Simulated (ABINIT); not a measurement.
TlBr (Fm-3m), treated twice.

```xyz
2
Lattice="0.0000 3.3420 3.3420 3.3420 0.0000 3.3420 3.3420 3.3420 0.0000" Properties=species:S:1:pos:R:3 pbc="T T T"
Tl    0.0000    0.0000    0.0000
Br    3.3420    3.3420    3.3420
```

The cell and positions are those that the Materials Project relaxed with its own functionals (PBE, PBE+U or r2SCAN), kept fixed. This is not the form that TlBr usually takes at ambient conditions. Spin-orbit coupling is left out unless a run names it.

The first (ABINIT, one-shot SEX on LDA, norm-conserving files, 4×4×4 mesh, 113 bands, screening to 152.4 eV, static) moved the gap on the mesh from 1.96 eV to 1.70 eV.

What gap does the second give (ABINIT, one-shot COHSEX on LDA, norm-conserving files, 4×4×4 mesh, 113 bands, screening to 152.4 eV, static)?

4.74 eV, that is +3.04 eV from the first. The static limit lacks the factor Z and usually overshoots.

In the one-shot COHSEX run levels were corrected at 2 k points alone, so a gap called «on the mesh» is the least over those, and an edge elsewhere would be missed.

Where an edge is built on 6p states of lead, bismuth or thallium, scalar-relativistic gaps usually stand too wide, by a few tenths to over one eV.

Measured cost of this study's runs, whether or not they are used above (ABINIT, LDA, TlBr, 2 atoms, k-mesh 4×4×4, cutoff 27 Ha), all on 4 MPI ranks of Arm Neoverse V1, shared host:

| run | bands | screening cutoff | frequencies | wall time |
| --- | --- | --- | --- | --- |
| states at fixed density | 123 | – | – | 33 s |
| screening | 113 | 5.6 Ha | plasmon pole | 33 s |
| one-shot SEX self-energy | 113 | 5.6 Ha | – | 3.3 s |
| one-shot COHSEX self-energy | 113 | 5.6 Ha | – | 3.4 s |

Each time is that of one step. Some steps read the files of earlier runs, which need not all be listed here.

[Paths, hosts, dates, memory and timing lines, banners, echoed tables and standing remarks are left out of the program output.]

[Logs are printed without paths, hosts, clocks, repeated set-up lines and the standing remarks that a program may print on its own settings, such as how far it seeks lower states.]

[Runs of the session that timed out or met a known fault of the program may be left out.]

[Hosts, paths, dates, database ids (printed as entryN), source tags and the programs' standing remarks are cut or masked in the printed files.]

[G0W0 gaps are taken among the corrected bands and points alone; a level outside them can change the order at an edge.]

[Where the unnamed code stands beside ABINIT at settings called matched, ABINIT's density can come from a denser mesh and the files from another edition; pairs whose starting gaps differed by over 0.03 eV were left out, so agreement reads better than it is.]
